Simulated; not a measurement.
## Charge state +1 of Bi_Zn in ZnO (P6_3mc)

How does the lattice of ZnO (P6_3mc) respond to Bi_Zn at charge +1, and which states lie at the filling edge? The model is a cell of 72 host atoms with 1 Zn taken out and 1 Bi put in.

Calculated with an electronic-structure code; plane-wave PAW DFT, r2SCAN; relaxation and single points of a defect supercell at fixed charge in a uniform background.

## (1) Set-up

The cell holds 72 atoms: 35 Zn, 36 O and 1 Bi. Its edges and angles: a = 9.705 Å, b = 9.705 Å, c = 10.424 Å, α = 90.0°, β = 90.0°, γ = 120.0°. It derives from ZnO (space group P6_3mc). Nearest the centre at fractional (0.444, 0.556, 0.500): Bi38 at 0.00 Å, O11 at 1.97 Å, O43 at 1.97 Å, O35 at 1.97 Å, O40 at 1.98 Å, Zn9 at 3.21 Å, Zn41 at 3.21 Å, Zn13 at 3.21 Å. The cell carries charge +1.

As a file:

```xyz
72
Lattice="9.7047 0.0000 0.0000 -4.8523 8.4045 0.0000 0.0000 0.0000 10.4244" Properties=species:S:1:pos:R:3 pbc="T T T"
Zn    1.6174    0.9338    2.6083
Zn    0.0000    1.8677    0.0022
O     1.6174    0.9338    4.5862
O     0.0000    1.8677    1.9801
Zn    1.6174    0.9338    7.8205
Zn    0.0000    1.8677    5.2144
O     1.6174    0.9338    9.7984
O     0.0000    1.8677    7.1923
Zn    0.0000    3.7353    2.6083
Zn   -1.6174    4.6692    0.0022
O     0.0000    3.7353    4.5862
O    -1.6174    4.6692    1.9801
Zn    0.0000    3.7353    7.8205
Zn   -1.6174    4.6692    5.2144
O     0.0000    3.7353    9.7984
O    -1.6174    4.6692    7.1923
Zn   -1.6174    6.5368    2.6083
Zn   -3.2349    7.4707    0.0022
O    -1.6174    6.5368    4.5862
O    -3.2349    7.4707    1.9801
Zn   -1.6174    6.5368    7.8205
Zn   -3.2349    7.4707    5.2144
O    -1.6174    6.5368    9.7984
O    -3.2349    7.4707    7.1923
Zn    4.8523    0.9338    2.6083
Zn    3.2349    1.8677    0.0022
O     4.8523    0.9338    4.5862
O     3.2349    1.8677    1.9801
Zn    4.8523    0.9338    7.8205
Zn    3.2349    1.8677    5.2144
O     4.8523    0.9338    9.7984
O     3.2349    1.8677    7.1923
Zn    3.2349    3.7353    2.6083
Zn    1.6174    4.6692    0.0022
O     3.2349    3.7353    4.5862
O     1.6174    4.6692    1.9801
Zn    3.2349    3.7353    7.8205
Bi    1.6174    4.6692    5.2144
O     3.2349    3.7353    9.7984
O     1.6174    4.6692    7.1923
Zn    1.6174    6.5368    2.6083
Zn    0.0000    7.4707    0.0022
O     1.6174    6.5368    4.5862
O     0.0000    7.4707    1.9801
Zn    1.6174    6.5368    7.8205
Zn    0.0000    7.4707    5.2144
O     1.6174    6.5368    9.7984
O     0.0000    7.4707    7.1923
Zn    8.0872    0.9338    2.6083
Zn    6.4698    1.8677    0.0022
O     8.0872    0.9338    4.5862
O     6.4698    1.8677    1.9801
Zn    8.0872    0.9338    7.8205
Zn    6.4698    1.8677    5.2144
O     8.0872    0.9338    9.7984
O     6.4698    1.8677    7.1923
Zn    6.4698    3.7353    2.6083
Zn    4.8523    4.6692    0.0022
O     6.4698    3.7353    4.5862
O     4.8523    4.6692    1.9801
Zn    6.4698    3.7353    7.8205
Zn    4.8523    4.6692    5.2144
O     6.4698    3.7353    9.7984
O     4.8523    4.6692    7.1923
Zn    4.8523    6.5368    2.6083
Zn    3.2349    7.4707    0.0022
O     4.8523    6.5368    4.5862
O     3.2349    7.4707    1.9801
Zn    4.8523    6.5368    7.8205
Zn    3.2349    7.4707    5.2144
O     4.8523    6.5368    9.7984
O     3.2349    7.4707    7.1923
```

Screening for the image-charge correction: ε∞ = (5.30, 5.30, 5.34), ε0 = (10.07, 10.07, 10.93), from a response run on this crystal (DFPT, PBEsol) at that run's own cell.

The cell's shortest repeat is 9.7 Å.

## (2) Geometry, r2SCAN

Random displacements of about 0.05 Å break the site symmetry at the start, so that the relaxation can reach a distorted minimum if there is one. Forces are taken at one point at (¼, ¼, ¼). The cell holds 1 electron fewer than the neutral one, with a uniform background that keeps it neutral on the whole.

qp1.relax/input.yaml reads:

```yaml
crystal:
  lattice:
    - [3.23489549, 0.0, 0.0]
    - [-1.61744775, 2.80150168, 0.0]
    - [0.0, 0.0, 5.2122085]
  atoms:
    - { symbol: Zn, position: [0.66666667, 0.33333333, 0.50041752] }
    - { symbol: Zn, position: [0.33333333, 0.66666667, 0.00041752] }
    - { symbol: O, position: [0.66666667, 0.33333333, 0.87989248] }
    - { symbol: O, position: [0.33333333, 0.66666667, 0.37989248] }
  supercell: [3, 3, 2]
  defects: [{ substitution: { at: 37, symbol: Bi } }]
total_charge: 1
basis:
  ecutwfc: 500
  xc_grid: 2
hamiltonian:
  xc: r2scan
  pseudopotentials: { kind: paw, paw: { folder: soft_1 } }
kpoints:
  mp_grid: { grid: [1, 1, 1], shift: [0.25, 0.25, 0.25] }
scf:
  occupations: { method: fixed }
  max_iter: 60
output:
  forces: true
  charged_corrections: { epsilon: [5.3, 5.3, 5.34], static_epsilon: [10.07, 10.07, 10.93] }
relax:
  f_tol: 0.02
  max_steps: 80
  random_displacement: { amplitude: 0.05, seed: 560 }
checkpoint:
  write: "../qp1.relax.run"
  compress: false
  write_wavefunctions: true
  write_every: 100000
```

Launch:

```console
$ dft run input.yaml --threads 4 --pin off --max-ram 15073MiB --backend cpu --events-out ev --progress --plain --runs-dir out
```

Numbers of over 12 decimals in the logs are rounded to 6 here.

The program printed:

```text
[... repeated set-up lines and file paths are left out, and long positions are rounded to six places ...]
Engine: dft, aarch64-unknown-linux-gnu
Pseudopotentials: kind: paw
Pseudopotential: Zn, paw, valence charge 12, recommended cutoff 500 eV (meta_gga), soft_1/Zn.paw
Pseudopotential: O, paw, valence charge 6, recommended cutoff 500 eV (meta_gga), soft_1/O.paw
Pseudopotential: Bi, paw, valence charge 15, recommended cutoff 500 eV (meta_gga), soft_1/Bi.paw
Functional definition: r2SCAN
  parameter k0 = 0.174
  parameter k1 = 0.065
  parameter a1 = 4.9479
  exchange = r2scan_x(k0 = k0, k1 = k1, a1 = a1)
  correlation = r2scan_c
Crystal: 72 atoms, lattice volume = 850.248 Å³
Basis set: ecut = 500 eV, 21561 PW (Γ), exchange–correlation on 144×144×160 points (8 copies of the dense FFT grid, shifted against one another)
Bands: 397, of which v1, the nominal top of the filled ones, is band 325 counted from 1 (324 counted from 0)
Symmetry: 1 space group operations
k-points: 1
Non-local potential: Zn, projectors of the file, l = 0: 2, l = 1: 2, l = 2: 3, l = 3: 1
Non-local potential: O, projectors of the file, l = 0: 2, l = 1: 2, l = 2: 1
Non-local potential: Bi, projectors of the file, l = 0: 2, l = 1: 2, l = 2: 2, l = 3: 1
PAW form: soft (Blöchl's): semilocal exchange-correlation on the pseudo side does not see the compensation charge
PAW frozen core: Zn, regenerated for the run's functional (the file was generated under x = pbe(κ = 0.804, μ = 0.219515), c = pbe(β = 0.066725))
PAW frozen core: O, regenerated for the run's functional (the file was generated under x = pbe(κ = 0.804, μ = 0.219515), c = pbe(β = 0.066725))
PAW frozen core: Bi, regenerated for the run's functional (the file was generated under x = pbe(κ = 0.804, μ = 0.219515), c = pbe(β = 0.066725))
PAW one-centre angular grid: Zn, 590 points (default); XC on 160 Gauss nodes
PAW one-centre angular grid: O, 302 points (default); XC on 160 Gauss nodes
PAW one-centre angular grid: Bi, 590 points (default); XC on 160 Gauss nodes
Initial density: superposition of atomic densities (chi_scale 0.1, normalization cell, long waves kept (reshape's long-wave potential 0.08 eV rms))
Initial wavefunctions: pseudopotential atomic-orbital guess
Functional: x = r2scan, c = r2scan; τ floored in thin density (d = 2e-4 eV/Å³)
SCF iter   1: F=—  HF=-149329.926841 eV  |F-HF|=—  |Δ(HF+E_count)|=         —  Δρ=1.29e-1  dr2=7.76e1  dr2_τ=1.74e0  ethr=3.10e-3  ⟨swp⟩=5.0  Hψ=1446  notcnv=0  defer=70
preconditioner: auto → Resta (q_TF=auto, 2.609 Å⁻¹)  ε∞=5.6  [insulator: Δε(μ)=1.187 eV  Ē_g=15.193 eV  n_scr=242 (ndim 8)  ℏωp=32.5 eV  f_vac=0.000  ε∞_Penn≈5.6]
SCF iter   2: F=—  HF=-149309.648254 eV  |F-HF|=—  |Δ(HF+E_count)|=    2.03e1  Δρ=3.14e-2  dr2=7.68e0  dr2_τ=3.31e-1  ethr=3.10e-3  ⟨swp⟩=3.0  Hψ=725  notcnv=0  defer=70
SCF iter   3: F=—  HF=-149308.542404 eV  |F-HF|=—  |Δ(HF+E_count)|=    1.11e0  Δρ=2.17e-2  dr2=3.43e0  dr2_τ=7.37e-2  ethr=1.18e-3  ⟨swp⟩=2.0  Hψ=717  notcnv=0  defer=69
SCF iter   4: F=—  HF=-149308.514945 eV  |F-HF|=—  |Δ(HF+E_count)|=   2.75e-2  Δρ=8.89e-3  dr2=3.29e-1  dr2_τ=1.14e-2  ethr=5.28e-4  ⟨swp⟩=3.0  Hψ=619  notcnv=0  defer=70
SCF iter   5: F=—  HF=-149308.755228 eV  |F-HF|=—  |Δ(HF+E_count)|=   2.40e-1  Δρ=3.45e-3  dr2=7.95e-2  dr2_τ=2.93e-3  ethr=5.06e-5  ⟨swp⟩=3.0  Hψ=721  notcnv=0  defer=70
SCF iter   6: F=—  HF=-149308.735763 eV  |F-HF|=—  |Δ(HF+E_count)|=   1.95e-2  Δρ=1.55e-3  dr2=1.02e-2  dr2_τ=2.67e-4  ethr=1.22e-5  ⟨swp⟩=2.0  Hψ=653  notcnv=0  defer=70
SCF iter   7: F=—  HF=-149308.737425 eV  |F-HF|=—  |Δ(HF+E_count)|=   1.66e-3  Δρ=3.93e-4  dr2=8.72e-4  dr2_τ=4.52e-5  ethr=1.57e-6  ⟨swp⟩=2.0  Hψ=611  notcnv=0  defer=70
SCF iter   8: F=—  HF=-149308.738278 eV  |F-HF|=—  |Δ(HF+E_count)|=   8.53e-4  Δρ=2.86e-4  dr2=3.50e-4  dr2_τ=1.50e-5  ethr=1.34e-7  ⟨swp⟩=2.0  Hψ=651  notcnv=0  defer=66
SCF iter   9: F=—  HF=-149308.738086 eV  |F-HF|=—  |Δ(HF+E_count)|=   1.92e-4  Δρ=4.88e-5  dr2=1.52e-5  dr2_τ=8.90e-7  ethr=5.39e-8  ⟨swp⟩=2.0  Hψ=614  notcnv=0  defer=66
SCF iter  10: F=-149308.738086 eV  HF=-149308.738090 eV  |F-HF|=4.03e-6  |Δ(HF+E_count)|=   4.09e-6  Δρ=2.86e-5  dr2=5.51e-6  dr2_τ=6.45e-7  ethr=1.54e-9  ⟨swp⟩=4.0  Hψ=1335  notcnv=0
SCF 1 converged in 10 iterations: F = -149308.738086 eV  dr2 = 5.51e-6
  greatest PAW one-centre occupation: 0.989 electrons in one spin orbital (limit 2), on the Bi atom at site 37 (counted from 0), in its partial waves of l = 2
relax step   1: F+E_penalty+E_count = -149308.73808603 eV  Δ(F+E_penalty+E_count) = +0.000e0 eV  max|allowed force component| = 4.867e0 eV/Å  Δτ_max = 0.0000 Å  (10 SCF iters, dr2 threshold 1.00e-5 eV, accepted)
[... the SCF cycles and remarks between the steps are left out from here to the last step ...]
relax step   2: F+E_penalty+E_count = -149311.42621787 eV  Δ(F+E_penalty+E_count) = -2.688e0 eV  max|allowed force component| = 1.087e0 eV/Å  Δτ_max = 0.1766 Å  (8 SCF iters, dr2 threshold 1.00e-4 eV, accepted)
relax step   3: F+E_penalty+E_count = -149312.02767534 eV  Δ(F+E_penalty+E_count) = -6.015e-1 eV  max|allowed force component| = 5.982e-2 eV/Å  Δτ_max = 0.1445 Å  (7 SCF iters, dr2 threshold 7.39e-5 eV, accepted)
relax step   4: F+E_penalty+E_count = -149312.03213462 eV  Δ(F+E_penalty+E_count) = -4.459e-3 eV  max|allowed force component| = 1.654e-1 eV/Å  Δτ_max = 0.0357 Å  (9 SCF iters, accepted)
relax step   5: F+E_penalty+E_count = -149312.03343764 eV  Δ(F+E_penalty+E_count) = -1.303e-3 eV  max|allowed force component| = 2.860e-2 eV/Å  Δτ_max = 0.0140 Å  (6 SCF iters, dr2 threshold 1.71e-6 eV, accepted)
relax step   6: F+E_penalty+E_count = -149312.03390128 eV  Δ(F+E_penalty+E_count) = -4.636e-4 eV  max|allowed force component| = 2.876e-2 eV/Å  Δτ_max = 0.0111 Å  (7 SCF iters, accepted)
SCF iter   1: F=—  HF=-149312.031956 eV  |F-HF|=—  |Δ(HF+E_count)|=         —  Δρ=5.88e-4  dr2=1.65e-3  dr2_τ=9.40e-3  ethr=2.65e-6  ⟨swp⟩=5.0  Hψ=903  notcnv=0  defer=70
SCF iter   2: F=—  HF=-149312.033326 eV  |F-HF|=—  |Δ(HF+E_count)|=   1.37e-3  Δρ=2.89e-4  dr2=2.81e-4  dr2_τ=1.81e-5  ethr=2.54e-7  ⟨swp⟩=2.0  Hψ=761  notcnv=0  defer=70
SCF iter   3: F=—  HF=-149312.033336 eV  |F-HF|=—  |Δ(HF+E_count)|=   9.59e-6  Δρ=1.09e-4  dr2=6.20e-5  dr2_τ=7.56e-6  ethr=4.32e-8  ⟨swp⟩=2.0  Hψ=656  notcnv=0  defer=66
SCF iter   4: F=—  HF=-149312.034026 eV  |F-HF|=—  |Δ(HF+E_count)|=   6.90e-4  Δρ=2.45e-5  dr2=3.72e-6  dr2_τ=5.09e-7  ethr=9.53e-9  ⟨swp⟩=2.0  Hψ=656  notcnv=0  defer=66
SCF iter   5: F=—  HF=-149312.034028 eV  |F-HF|=—  |Δ(HF+E_count)|=   2.11e-6  Δρ=9.21e-6  dr2=7.76e-7  dr2_τ=2.48e-8  ethr=5.72e-10  ⟨swp⟩=2.0  Hψ=656  notcnv=0  defer=66
SCF iter   6: F=—  HF=-149312.034028 eV  |F-HF|=—  |Δ(HF+E_count)|=   2.02e-7  Δρ=5.21e-6  dr2=1.46e-7  dr2_τ=9.00e-9  ethr=1.19e-10  ⟨swp⟩=2.0  Hψ=656  notcnv=0  defer=66
SCF iter   7: F=-149312.034028 eV  HF=-149312.034028 eV  |F-HF|=5.82e-10  |Δ(HF+E_count)|=   6.15e-8  Δρ=1.50e-6  dr2=1.18e-8  dr2_τ=5.28e-10  ethr=1.54e-11  ⟨swp⟩=4.0  Hψ=1334  notcnv=0
SCF 7 converged in 7 iterations: F = -149312.034028 eV  dr2 = 1.18e-8
relax step   7: F+E_penalty+E_count = -149312.03402806 eV  Δ(F+E_penalty+E_count) = -1.268e-4 eV  max|allowed force component| = 6.695e-3 eV/Å  Δτ_max = 0.0073 Å  (7 SCF iters, accepted)
NSCF: frozen V_eff on 1 k-points
the band table was solved once a step of the walk had ended and its energy, with any forces and stress, was formed, with the checks that follow a solve (1564 applications of the Hamiltonian). They found nothing against the state; [...]
iter 1 solved again at ethr=1.83e-12 eV; its pass at ethr=3.10e-3 eV (dr2=1.19e-8 eV) is discarded
SCF iter   1: F=—  HF=-149312.034028 eV  |F-HF|=—  |Δ(HF+E_count)|=         —  Δρ=1.50e-6  dr2=1.18e-8  dr2_τ=5.28e-10  ethr=1.83e-12  ⟨swp⟩=2.0  Hψ=1423  notcnv=0
SCF iter   2: F=-149312.034028 eV  HF=-149312.034028 eV  |F-HF|=9.02e-10  |Δ(HF+E_count)|=   2.53e-9  Δρ=7.49e-7  dr2=3.87e-9  dr2_τ=1.72e-10  ethr=1.82e-12  ⟨swp⟩=3.0  Hψ=1051  notcnv=0
SCF 8 converged in 2 iterations: F = -149312.034028 eV  dr2 = 3.87e-9
NSCF: frozen V_eff on 1 k-points
the band table was solved once a step of the walk had ended and its energy, with any forces and stress, was formed, with the checks that follow a solve (1122 applications of the Hamiltonian). They found nothing against the state; [...]
SCF converged after 2 iterations
Free energy (F): -149312.034028 eV
Harris-Foulkes:  -149312.034028 eV  (|F-HF|=9.02e-10)
Internal energy: -149312.034028 eV  (E = F + TS)
E sigma→0 (E₀):  -149312.034028 eV
Fermi energy:    7.315507 eV
--- Per-component energies (eV) ---
  E_band       = 879.052572
  E_kinetic    = 11447.177873
  E_local      = -79014.434905  (includes V_loc(G=0)·N_el)
  E_nonlocal   = 31385.428161
  E_hartree    = 29811.099081
  E_xc         = -5114.670624
  E_vxc        = -5573.733586  (∫ρ·V_xc dr)
  E_paw        = -83768.163382  (= ΣΔE_a)
  E_vpaw       = -17316.805999  (= ΣTr[D̂ρ^β])
  E_aug_tail   = 0.011644  (compensation charges beyond the density's cutoff)
  E_vtau       = 329.212094  (kinetic-family band-sum trace: ∫τ·v_τ [+ j·A + Jᵃ·Aᵃ] dr)
  E_ewald      = -54051.815766
  E_core_change = -6.666109  (= ΣΔE_core)
  E_smearing   = -0.000000  (= −TS)
  E_closure    = 0.000000  (closes the sum)
  E_deformation_potential = 14.457635  (in the stress; not in F)
  Σ components = -149312.034028   (vs F -149312.034028, Δ=0.00e0)
--- Forces (eV/Å), atoms counted from 1 ---
  atom   1  Zn     0.00033239    -0.00092118     0.00174077
  atom   2  Zn     0.00043205    -0.00225698     0.00161303
  [... 6 atoms left out ...]
  atom   9  Zn    -0.00223586    -0.00317072     0.00249905
  [... 1 atom left out ...]
  atom  11  O     -0.00182100     0.00524234    -0.00276131
  [... 1 atom left out ...]
  atom  13  Zn    -0.00313754    -0.00267311    -0.00572986
  [... 19 atoms left out ...]
  atom  33  Zn     0.00015406     0.00049274     0.00219253
  [... 1 atom left out ...]
  atom  35  O      0.00065424    -0.00153196     0.00192340
  [... 2 atoms left out ...]
  atom  38  Bi     0.00623558    -0.00319645    -0.00265544
  [... 1 atom left out ...]
  atom  40  O      0.00016176    -0.00098862     0.00623933
  atom  41  Zn     0.00212921     0.00201763     0.00219033
  [... 1 atom left out ...]
  atom  43  O     -0.00647878    -0.00034825    -0.00180685
  [... 1 atom left out ...]
  atom  45  Zn     0.00091946     0.00233837    -0.00364218
  [... 27 atoms left out ...]
  max |Σ_I F_I| component: 2.89e-2 eV/Å
--- Charged-cell corrections in eV (Makov–Payne, q = +1.000 e, ε = [10.070, 10.070, 10.930]) ---
  F (periodic)     = -149312.034028  (uncorrected; the corrections below are reported, never added to it)
  E_corr1          = +0.209311  (monopole, q²α_M/2ε̄L, of the cell on which ε is isotropic)
  F Makov-Payne    = -149311.824717  (F + E_corr1; no measured alignment; for a localised charge, not one spread in a band: unchecked)
  no potential alignment in this run, which stands beside a crystal: run the host's input off dft write-host-input, and read the two finished runs by dft place-levels (neither reads a slab, a wire or a sheet, whose cell leaves a vacuum)
--- Band table (eV) ---
  k-point 0: bands = ["-15.9501", "-15.9472", "-15.8880", "-15.7718", [... 389 left out ...] "17.8743", "17.9796", "18.0468", "18.1147"]
--- Relaxed structure (7 steps of the walk, 7 accepted, 0 SCFs on fresh bases) ---
  F+E_penalty+E_count = -149312.03402806 eV   max|allowed force component| = 6.695e-3 eV/Å
  atoms:
    - { symbol: Zn, position: [0.222290, 0.110785, 0.249778] }
    - { symbol: Zn, position: [0.108988, 0.218786, -0.000125] }
    [... 6 atoms left out ...]
    - { symbol: Zn, position: [0.216815, 0.442246, 0.237344] }
    [... 1 atom left out ...]
    - { symbol: O, position: [0.201633, 0.435276, 0.429805] }
    [... 1 atom left out ...]
    - { symbol: Zn, position: [0.213787, 0.440930, 0.762019] }
    [... 19 atoms left out ...]
    - { symbol: Zn, position: [0.559493, 0.441848, 0.236987] }
    [... 1 atom left out ...]
    - { symbol: O, position: [0.567228, 0.434205, 0.429100] }
    [... 2 atoms left out ...]
    - { symbol: Bi, position: [0.445224, 0.555973, 0.504479] }
    [... 1 atom left out ...]
    - { symbol: O, position: [0.444553, 0.556589, 0.721027] }
    - { symbol: Zn, position: [0.559000, 0.784519, 0.237324] }
    [... 1 atom left out ...]
    - { symbol: O, position: [0.565855, 0.799577, 0.429743] }
    [... 1 atom left out ...]
    - { symbol: Zn, position: [0.560191, 0.787420, 0.762009] }
    [... 27 atoms left out ...]
```

Run time: 4.9 min. Hardware: 4 threads of Arm Neoverse V1, shared host; peak memory 2.9 GiB.

Step by step:

```csv
step,energy less that of the first step (eV),largest force component (eV/Å)
1,0.0000,4.8667
2,-2.6881,1.0871
3,-3.2896,0.0598
4,-3.2940,0.1654
5,-3.2954,0.0286
6,-3.2958,0.0288
7,-3.2959,0.0067
```

The atoms that moved most (Å, from the sites as typed, ahead of the random displacement, the mean shift of all atoms taken out):

```csv
atom,dx,dy,dz,length
O40,-0.003,0.001,0.327,0.327
O35,0.164,-0.093,-0.110,0.218
O43,-0.005,0.176,-0.103,0.204
O11,-0.154,-0.084,-0.102,0.204
Zn33,0.052,-0.029,-0.134,0.147
Zn13,-0.064,-0.037,0.127,0.146
Zn45,-0.001,0.074,0.126,0.146
Zn37,0.064,-0.037,0.123,0.143
```

The largest force component ends at 0.0067 eV/Å, within the tolerance of 0.02 eV/Å. The energy fell by 3.30 eV, counted from the randomly displaced start.

Neighbours of Bi38 at the end:

```csv
atom,distance (Å)
O11,2.190
O43,2.191
O35,2.194
O40,2.257
O36,3.228
Zn30,3.298
Zn70,3.298
Zn6,3.299
Zn62,3.299
Zn37,3.306
Zn14,3.310
Zn46,3.311
Zn45,3.315
Zn13,3.315
```

[end of part 1 of 2]

[Logs are printed without paths, hosts, clocks, repeated set-up lines and the standing remarks that a program may print on its own settings, such as how far it seeks lower states.]

[Hosts, paths, dates, database ids (printed as entryN), source tags and the programs' standing remarks are cut or masked in the printed files.]

[A defect's name tells the site on which it was built; relaxed atoms can leave that site.]

[For some hosts the program warned that the k-mesh of the response run may be too coarse for force constants and the static dielectric constant; such warnings are not shown here.]
